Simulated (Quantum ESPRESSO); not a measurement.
# Angle-resolved view of monolayer H-MoSe2, strain -3 %, part 3 of 4

Wanted: the bands by layer, the work function or ionisation potential, and valence spectra of monolayer H-MoSe2, strain -3 %.

Quantum ESPRESSO 7.5; DFT, PBEsol, plane waves, ultrasoft GBRV pseudopotentials, scalar-relativistic.

So far, gap on the k-mesh (eV): step 2 (relaxation) 1.51; step 3 (self-consistent run) 1.52.

### Step 5. Bands by layer

The bands are solved at chosen points on the fixed potential, and their plane-wave coefficients give each state's share by layer.

File bands.in:

```
&control
  calculation = 'bands'
  prefix = 'pes'
  outdir = './tmp'
  pseudo_dir = './pp'
  verbosity = 'high'
/
&system
  ibrav = 0
  nat = 3
  ntyp = 2
  ecutwfc = 40.0
  ecutrho = 200.0
  occupations = 'smearing'
  nbnd = 21
  smearing = 'fd'
  degauss = 0.00147
/
&electrons
  conv_thr = 1.8e-08
  mixing_beta = 0.3
  electron_maxstep = 120
  mixing_mode = 'local-TF'
  diago_full_acc = .true.
/
ATOMIC_SPECIES
Se 78.9710 se_pbesol_v1.uspp.F.UPF
Mo 95.9500 mo_pbesol_v1.uspp.F.UPF
CELL_PARAMETERS angstrom
 3.193242070 0.000000000 0.000000000
 -1.596621040 2.765427470 0.000000000
 0.000000000 0.000000000 18.225537710
ATOMIC_POSITIONS crystal
Se 0.000000000 0.000000000 0.592455230
Mo 0.333333330 0.666666670 0.499940820
Se 0.000000000 0.000000000 0.407426610
K_POINTS crystal
48
 0.33333333 0.33333333 0.00000000 1
 0.31666667 0.31666667 0.00000000 1
 0.30000000 0.30000000 0.00000000 1
 0.28333333 0.28333333 0.00000000 1
 0.26666667 0.26666667 0.00000000 1
 0.25000000 0.25000000 0.00000000 1
 ! [... 40 more points ...]
 0.36666667 0.26666667 0.00000000 1
 0.35000000 0.30000000 0.00000000 1
```

Run with:

```
> OMP_NUM_THREADS=1 mpirun -n 4 pw.x -nk 4 -in bands.in > bands.out
```

Log:

```text
[banner, memory and clock lines left out]
Program PWSCF v.7.5 starts

          URL

     Atomic positions and unit cell read from directory:
     ./tmp/pes.save/

     Message from routine setup:
     using ibrav=0 with symmetry is DISCOURAGED, use correct ibrav instead

     G-vector sticks info

     bravais-lattice index     =            0
     lattice parameter (alat)  =       6.0344  a.u.
     unit-cell volume          =    1086.1031 (a.u.)^3
     number of atoms/cell      =            3
     number of atomic types    =            2
     number of electrons       =        26.00
     number of Kohn-Sham states=           21
     kinetic-energy cutoff     =      40.0000  Ry
     charge density cutoff     =     200.0000  Ry
     Exchange-correlation= SLA  PW   PSX  PSC
                           (   1   4  10   8   0   0   0)

     celldm(1)=   6.034353  celldm(2)=   0.000000  celldm(3)=   0.000000
     celldm(4)=   0.000000  celldm(5)=   0.000000  celldm(6)=   0.000000

     crystal axes: (cart. coord. in units of alat)
               a(1) = (   1.000000   0.000000   0.000000 )
               a(2) = (  -0.500000   0.866025   0.000000 )
               a(3) = (   0.000000   0.000000   5.707534 )

     reciprocal axes: (cart. coord. in units 2 pi/alat)
               b(1) = (  1.000000  0.577351 -0.000000 )
               b(2) = (  0.000000  1.154701  0.000000 )
               b(3) = (  0.000000 -0.000000  0.175207 )

     PseudoPot. # 1 for Se read from file:
     ./pp/se_pbesol_v1.uspp.F.UPF
     Pseudo is Ultrasoft + core correction, Zval =  6.0
     Generated by new atomic code, or converted to UPF format
     Using radial grid of  877 points,  6 beta functions with:
                l(1) =   0
                l(2) =   0
                l(3) =   1
                l(4) =   1
                l(5) =   2
                l(6) =   2
     Q(r) pseudized with  8 coefficients,  rinner =    1.300   1.300   1.300
                                                       1.300   1.300

     PseudoPot. # 2 for Mo read from file:
     ./pp/mo_pbesol_v1.uspp.F.UPF
     Pseudo is Ultrasoft + core correction, Zval = 14.0
     Generated by new atomic code, or converted to UPF format
     Using radial grid of  889 points,  6 beta functions with:
                l(1) =   0
                l(2) =   0
                l(3) =   1
                l(4) =   1
                l(5) =   2
                l(6) =   2
     Q(r) pseudized with  6 coefficients,  rinner =    1.000   1.000   1.000
                                                       1.000   1.000

     atomic species   valence    mass     pseudopotential
     Se                6.00    78.97100     Se( 1.00)
     Mo               14.00    95.95000     Mo( 1.00)

      6 Sym. Ops. (no inversion) found

                                    s                        frac. trans.

      isym =  1     identity

 cryst.   s( 1) = (     1          0          0      )
                  (     0          1          0      )
                  (     0          0          1      )

 cart.    s( 1) = (  1.0000000  0.0000000  0.0000000 )
                  (  0.0000000  1.0000000  0.0000000 )
                  (  0.0000000  0.0000000  1.0000000 )

      isym =  2     120 deg rotation - cryst. axis [0,0,1]

 cryst.   s( 2) = (     0          1          0      )
                  (    -1         -1          0      )
                  (     0          0          1      )

 cart.    s( 2) = ( -0.5000000 -0.8660258  0.0000000 )
                  (  0.8660250 -0.5000000  0.0000000 )
                  (  0.0000000  0.0000000  1.0000000 )

      isym =  3     120 deg rotation - cryst. axis [0,0,-1]

 cryst.   s( 3) = (    -1         -1          0      )
                  (     1          0          0      )
                  (     0          0          1      )

 cart.    s( 3) = ( -0.5000000  0.8660258  0.0000000 )
                  ( -0.8660250 -0.5000000  0.0000000 )
                  (  0.0000000  0.0000000  1.0000000 )

      isym =  4     inv. 180 deg rotation - cart. axis [1,0,0]

 cryst.   s( 4) = (    -1          0          0      )
                  (     1          1          0      )
                  (     0          0          1      )

 cart.    s( 4) = ( -1.0000000 -0.0000000  0.0000000 )
                  (  0.0000000  1.0000000  0.0000000 )
                  (  0.0000000  0.0000000  1.0000000 )

      isym =  5     inv. 180 deg rotation - cryst. axis [0,1,0]

 cryst.   s( 5) = (     1          1          0      )
                  (     0         -1          0      )
                  (     0          0          1      )

 cart.    s( 5) = (  0.5000000  0.8660258  0.0000000 )
                  (  0.8660250 -0.5000000  0.0000000 )
                  (  0.0000000  0.0000000  1.0000000 )

      isym =  6     inv. 180 deg rotation - cryst. axis [1,1,0]

 cryst.   s( 6) = (     0         -1          0      )
                  (    -1          0          0      )
                  (     0          0          1      )

 cart.    s( 6) = (  0.5000000 -0.8660258  0.0000000 )
                  ( -0.8660250 -0.5000000  0.0000000 )
                  (  0.0000000  0.0000000  1.0000000 )

   Cartesian axes

     site n.     atom                  positions (alat units)
         1        Se     tau(   1) = (   0.0000000   0.0000000   3.3814584  )
         2        Mo     tau(   2) = (  -0.0000000   0.5773500   2.8534292  )
         3        Se     tau(   3) = (   0.0000000   0.0000000   2.3254012  )

   Crystallographic axes

     site n.     atom                  positions (cryst. coord.)
         1        Se     tau(   1) = (  0.0000000  0.0000000  0.5924552  )
         2        Mo     tau(   2) = (  0.3333333  0.6666667  0.4999408  )
         3        Se     tau(   3) = (  0.0000000  0.0000000  0.4074266  )

     number of k points=    48  Fermi-Dirac smearing, width (Ry)=  0.0015
                       cart. coord. in units 2pi/alat
        k(    1) = (   0.3333333   0.5773505   0.0000000), wk =   0.0416667
        k(    2) = (   0.3166667   0.5484830   0.0000000), wk =   0.0416667
        k(    3) = (   0.3000000   0.5196155   0.0000000), wk =   0.0416667
        k(    4) = (   0.2833333   0.4907480   0.0000000), wk =   0.0416667
        k(    5) = (   0.2666667   0.4618804   0.0000000), wk =   0.0416667
        k(    6) = (   0.2500000   0.4330129   0.0000000), wk =   0.0416667
        k(    7) = (   0.2333333   0.4041454   0.0000000), wk =   0.0416667
        k(    8) = (   0.2166667   0.3752779   0.0000000), wk =   0.0416667
        k(    9) = (   0.2000000   0.3464103   0.0000000), wk =   0.0416667
        k(   10) = (   0.1833333   0.3175428   0.0000000), wk =   0.0416667
        k(   11) = (   0.1666667   0.2886753   0.0000000), wk =   0.0416667
        k(   12) = (   0.1500000   0.2598077   0.0000000), wk =   0.0416667
        k(   13) = (   0.1333333   0.2309402   0.0000000), wk =   0.0416667
        k(   14) = (   0.1166667   0.2020727   0.0000000), wk =   0.0416667
        k(   15) = (   0.1000000   0.1732052   0.0000000), wk =   0.0416667
        k(   16) = (   0.0833333   0.1443376   0.0000000), wk =   0.0416667
[...]
cryst. coord.
[...]
k(   41) = (   0.4666667   0.0666667   0.0000000), wk =   0.0416667
        k(   42) = (   0.4500000   0.1000000   0.0000000), wk =   0.0416667
        k(   43) = (   0.4333333   0.1333333   0.0000000), wk =   0.0416667
        k(   44) = (   0.4166667   0.1666667   0.0000000), wk =   0.0416667
        k(   45) = (   0.4000000   0.2000000   0.0000000), wk =   0.0416667
        k(   46) = (   0.3833333   0.2333333   0.0000000), wk =   0.0416667
        k(   47) = (   0.3666667   0.2666667   0.0000000), wk =   0.0416667
        k(   48) = (   0.3500000   0.3000000   0.0000000), wk =   0.0416667

     Dense  grid:    51989 G-vectors     FFT dimensions: (  27,  27, 160)

     Smooth grid:    37039 G-vectors     FFT dimensions: (  25,  25, 144)

     Dynamical RAM for                 wfc:       1.49 MB

     Dynamical RAM for     wfc (w. buffer):       1.49 MB

     Dynamical RAM for           str. fact:       1.59 MB

     Dynamical RAM for           local pot:       0.00 MB

     Dynamical RAM for          nlocal pot:       3.82 MB

     Dynamical RAM for                qrad:       2.27 MB

     Dynamical RAM for          rho,v,vnew:       5.05 MB

     Dynamical RAM for           G-vectors:       3.26 MB

     Dynamical RAM for          h,s,v(r/c):       0.08 MB

     Dynamical RAM for          <psi|beta>:       0.02 MB

     Dynamical RAM for                 psi:       2.97 MB

     Dynamical RAM for                hpsi:       2.97 MB

     Dynamical RAM for                spsi:       2.97 MB

     Dynamical RAM for      wfcinit/wfcrot:       2.98 MB

     Dynamical RAM for           addusdens:      37.88 MB

     The potential is recalculated from file :
     ./tmp/pes.save/charge-density

     negative rho (up, down):  2.368E-03 0.000E+00
     Starting wfcs are   21 randomized atomic wfcs

     Band Structure Calculation
     Davidson diagonalization with overlap

     Computing kpt #:     1  of    12 on this pool

     Computing kpt #:     2  of    12 on this pool

     Computing kpt #:     3  of    12 on this pool

     Computing kpt #:     4  of    12 on this pool

     Computing kpt #:     5  of    12 on this pool

     Computing kpt #:     6  of    12 on this pool

     Computing kpt #:     7  of    12 on this pool

     Computing kpt #:     8  of    12 on this pool

     Computing kpt #:     9  of    12 on this pool

     Computing kpt #:    10  of    12 on this pool

     Computing kpt #:    11  of    12 on this pool

     Computing kpt #:    12  of    12 on this pool

     ethr =  6.92E-11,  avg # of iterations = 73.0

     End of band structure calculation

          k = 0.3333 0.5774 0.0000 (  4710 PWs)   bands (ev):

   -60.0945 -34.3583 -34.3184 -34.3038 -11.6731 -11.6353  -4.9103  -4.3575
    -3.7688  -2.9266  -2.7166  -1.8242   0.5190   2.3559   2.9383   3.8725
     5.3829   7.3315   7.3676   9.5080  10.5574

          k = 0.3167 0.5485 0.0000 (  4694 PWs)   bands (ev):

   -60.0946 -34.3642 -34.3106 -34.3042 -11.6811 -11.6483  -4.8940  -4.4394
    -3.6623  -2.9184  -2.7283  -1.7989   0.4948   2.3786   2.9562   3.8403
     5.3577   7.1820   7.5836   9.4464  10.3580

          k = 0.3000 0.5196 0.0000 (  4692 PWs)   bands (ev):

   -60.0951 -34.3738 -34.3053 -34.2947 -11.7063 -11.6902  -4.8407  -4.5763
    -3.4472  -2.8969  -2.7636  -1.7220   0.4248   2.4349   3.0017   3.7451
     5.2880   7.1345   7.8326   9.2802   9.9238

          k = 0.2833 0.4907 0.0000 (  4692 PWs)   bands (ev):

   -60.0960 -34.3810 -34.3072 -34.2766 -11.7639 -11.7497  -4.7452  -4.6820
    -3.2274  -2.8469  -2.8129  -1.6023   0.3239   2.4922   3.0617   3.6053
     5.1867   7.1971   8.0887   9.0511   9.4584

          k = 0.2667 0.4619 0.0000 (  4678 PWs)   bands (ev):

   -60.0973 -34.3839 -34.3100 -34.2579 -11.8697 -11.8109  -4.7339  -4.6056
    -3.0936  -2.8622  -2.7076  -1.4537   0.2129   2.5087   3.1216   3.4555
     5.0702   7.3484   8.3011   8.7837   9.0568

          k = 0.2500 0.4330 0.0000 (  4676 PWs)   bands (ev):

   -60.0991 -34.3817 -34.3137 -34.2392 -12.0056 -11.8884  -4.7287  -4.4224
    -3.0702  -2.8996  -2.4711  -1.2890   0.1106   2.4542   3.1666   3.3282
     4.9556   7.5552   8.2689   8.4879   8.8614

          k = 0.2333 0.4041 0.0000 (  4644 PWs)   bands (ev):

   -60.1012 -34.3744 -34.3182 -34.2210 -12.1668 -11.9796  -4.6712  -4.1989
    -3.1027  -2.9161  -2.2024  -1.1186   0.0286   2.3364   3.1837   3.2290
     4.8576   7.6939   8.0809   8.1711   8.6893

          k = 0.2167 0.3753 0.0000 (  4636 PWs)   bands (ev):

   -60.1037 -34.3619 -34.3236 -34.2034 -12.3475 -12.0813  -4.5725  -3.9416
    -3.1661  -2.9039  -1.9309  -0.9513  -0.0321   2.1974   3.1418   3.1661
     4.7833   7.4570   7.8434   8.2382   8.4121

          k = 0.2000 0.3464 0.0000 (  4626 PWs)   bands (ev):

[...]
4.7297   7.1130   7.5155   8.0677   8.5696

          k = 0.1833 0.3175 0.0000 (  4628 PWs)   bands (ev):

[...]
4.6850   6.7750   7.1959   7.7660   8.8664

          k = 0.1667 0.2887 0.0000 (  4628 PWs)   bands (ev):

[...]
4.6355   6.4580   6.8907   7.4800   8.8850

          k = 0.1500 0.2598 0.0000 (  4622 PWs)   bands (ev):

[...]
4.5703   6.1666   6.6041   7.2148   8.6596

          k = 0.1333 0.2309 0.0000 (  4630 PWs)   bands (ev):

[...]
4.4846   5.9027   6.3395   6.9719   8.4378

          k = 0.1167 0.2021 0.0000 (  4632 PWs)   bands (ev):

[...]
4.3787   5.6674   6.0996   6.7520   8.2283

          k = 0.1000 0.1732 0.0000 (  4626 PWs)   bands (ev):

[...]
4.2576   5.4613   5.8872   6.5553   8.0377

          k = 0.0833 0.1443 0.0000 (  4614 PWs)   bands (ev):

[...]
4.1295   5.2846   5.7045   6.3808   7.8705

[...]
k = 0.4667 0.3464 0.0000 (  4648 PWs)   bands (ev):

[...]
4.4848   6.2130   8.3641   8.3831   8.7846

          k = 0.4500 0.3753 0.0000 (  4650 PWs)   bands (ev):

[...]
4.4517   6.2787   8.6568   8.6941   9.0209

          k = 0.4333 0.4041 0.0000 (  4654 PWs)   bands (ev):

[...]
4.6180   6.3662   8.8267   8.9516   9.5618

          k = 0.4167 0.4330 0.0000 (  4662 PWs)   bands (ev):

[...]
4.8034   6.4757   8.9360   9.1620   9.5059

          k = 0.4000 0.4619 0.0000 (  4662 PWs)   bands (ev):

   -60.0962 -34.4067 -34.3076 -34.2481 -11.7657 -11.7599  -5.0173  -4.7806
    -3.3453  -2.6987  -2.2412  -1.6490   0.3352   2.5933   3.3383   3.5541
     4.9866   6.6075   8.8719   9.0577   9.6134

          k = 0.3833 0.4907 0.0000 (  4674 PWs)   bands (ev):

   -60.0955 -34.3930 -34.3061 -34.2701 -11.7272 -11.7176  -4.8318  -4.8219
    -3.3628  -2.7302  -2.5946  -1.6987   0.3883   2.5149   3.1552   3.6683
     5.1495   6.7618   8.4192   9.1934   9.8795

          k = 0.3667 0.5196 0.0000 (  4678 PWs)   bands (ev):

   -60.0950 -34.3786 -34.3049 -34.2916 -11.6994 -11.6759  -4.8639  -4.6347
    -3.4728  -2.8237  -2.7347  -1.7551   0.4476   2.4377   3.0299   3.7699
     5.2765   6.9376   7.9918   9.3339  10.1577

          k = 0.3500 0.5485 0.0000 (  4690 PWs)   bands (ev):

   -60.0946 -34.3651 -34.3099 -34.3041 -11.6802 -11.6464  -4.8970  -4.4497
    -3.6614  -2.9105  -2.7242  -1.8035   0.4980   2.3786   2.9597   3.8439
     5.3562   7.1335   7.6269   9.4549  10.4175

     XML data file, pseudopotentials, collected wavefunctions

                                        0.00s GPU  (     867 calls)
```

Wall time 35 s (4 MPI ranks of Arm Neoverse V1, shared host); 2.3 min of CPU time.

A(k,E), total over k along the path and E. Zero: valence-band maximum.

Ten even steps from '_' (0.05 eV⁻¹) to '@' (4.07 eV⁻¹), each cell a mean:
```
____..::::::::::....::--==--::......::::----------::::..____
....________....::----==++==------::......::----====..__....
::--::......____..--**@@@@@@##==::....::::........::==----::
::--==++++++====++++++::..::++++++++==::..::--------------::
------::::::--====--..________::--::--==++++==--------------
::......::------..______________..::::::..____________....::
__________....______________________________________________
____________________________________________________________
::::..________________________________________........::::::
__..::::::::::::----------------::......::--------::::....__
________..--==++++==++**##****++++++++==--------::..________
______::--::----==++--::::::--++****==--::....__..::..______
..::::::..--....----==######++--::--====------::--====::::..
::::....::....::::==++--::--++==......::--------::::----::::
----====::::----++--..______..::++::______......::----====--
==++**++++++++==..______________..====..............::--====
----....::==::..__________________..--++--::::::::::::::----
--....::--::::..__________________..::::--::....________..--
--==++==--::..::::..__________..::::::::::::--::::------==--
::::....__________..::::::::::::________..::::....::----::::
____________________________________________::::::....______
____________________________________________________________
```
Columns: k along the path (Å⁻¹) from 0 to 3.10; rows upwards: E (eV) from -6.90 to 4.41.

[end of part 3 of 4]

[Logs are printed without paths, hosts, clocks, repeated set-up lines and the standing remarks that a program may print on its own settings, such as how far it seeks lower states.]

[Hosts, paths, dates, database ids (printed as entryN), source tags and the programs' standing remarks are cut or masked in the printed files.]

[Maps of the electrostatic potential energy from the unnamed code leave out the sawtooth potential of an applied field or a dipole correction, so their vacuum need not be flat; work functions include it.]
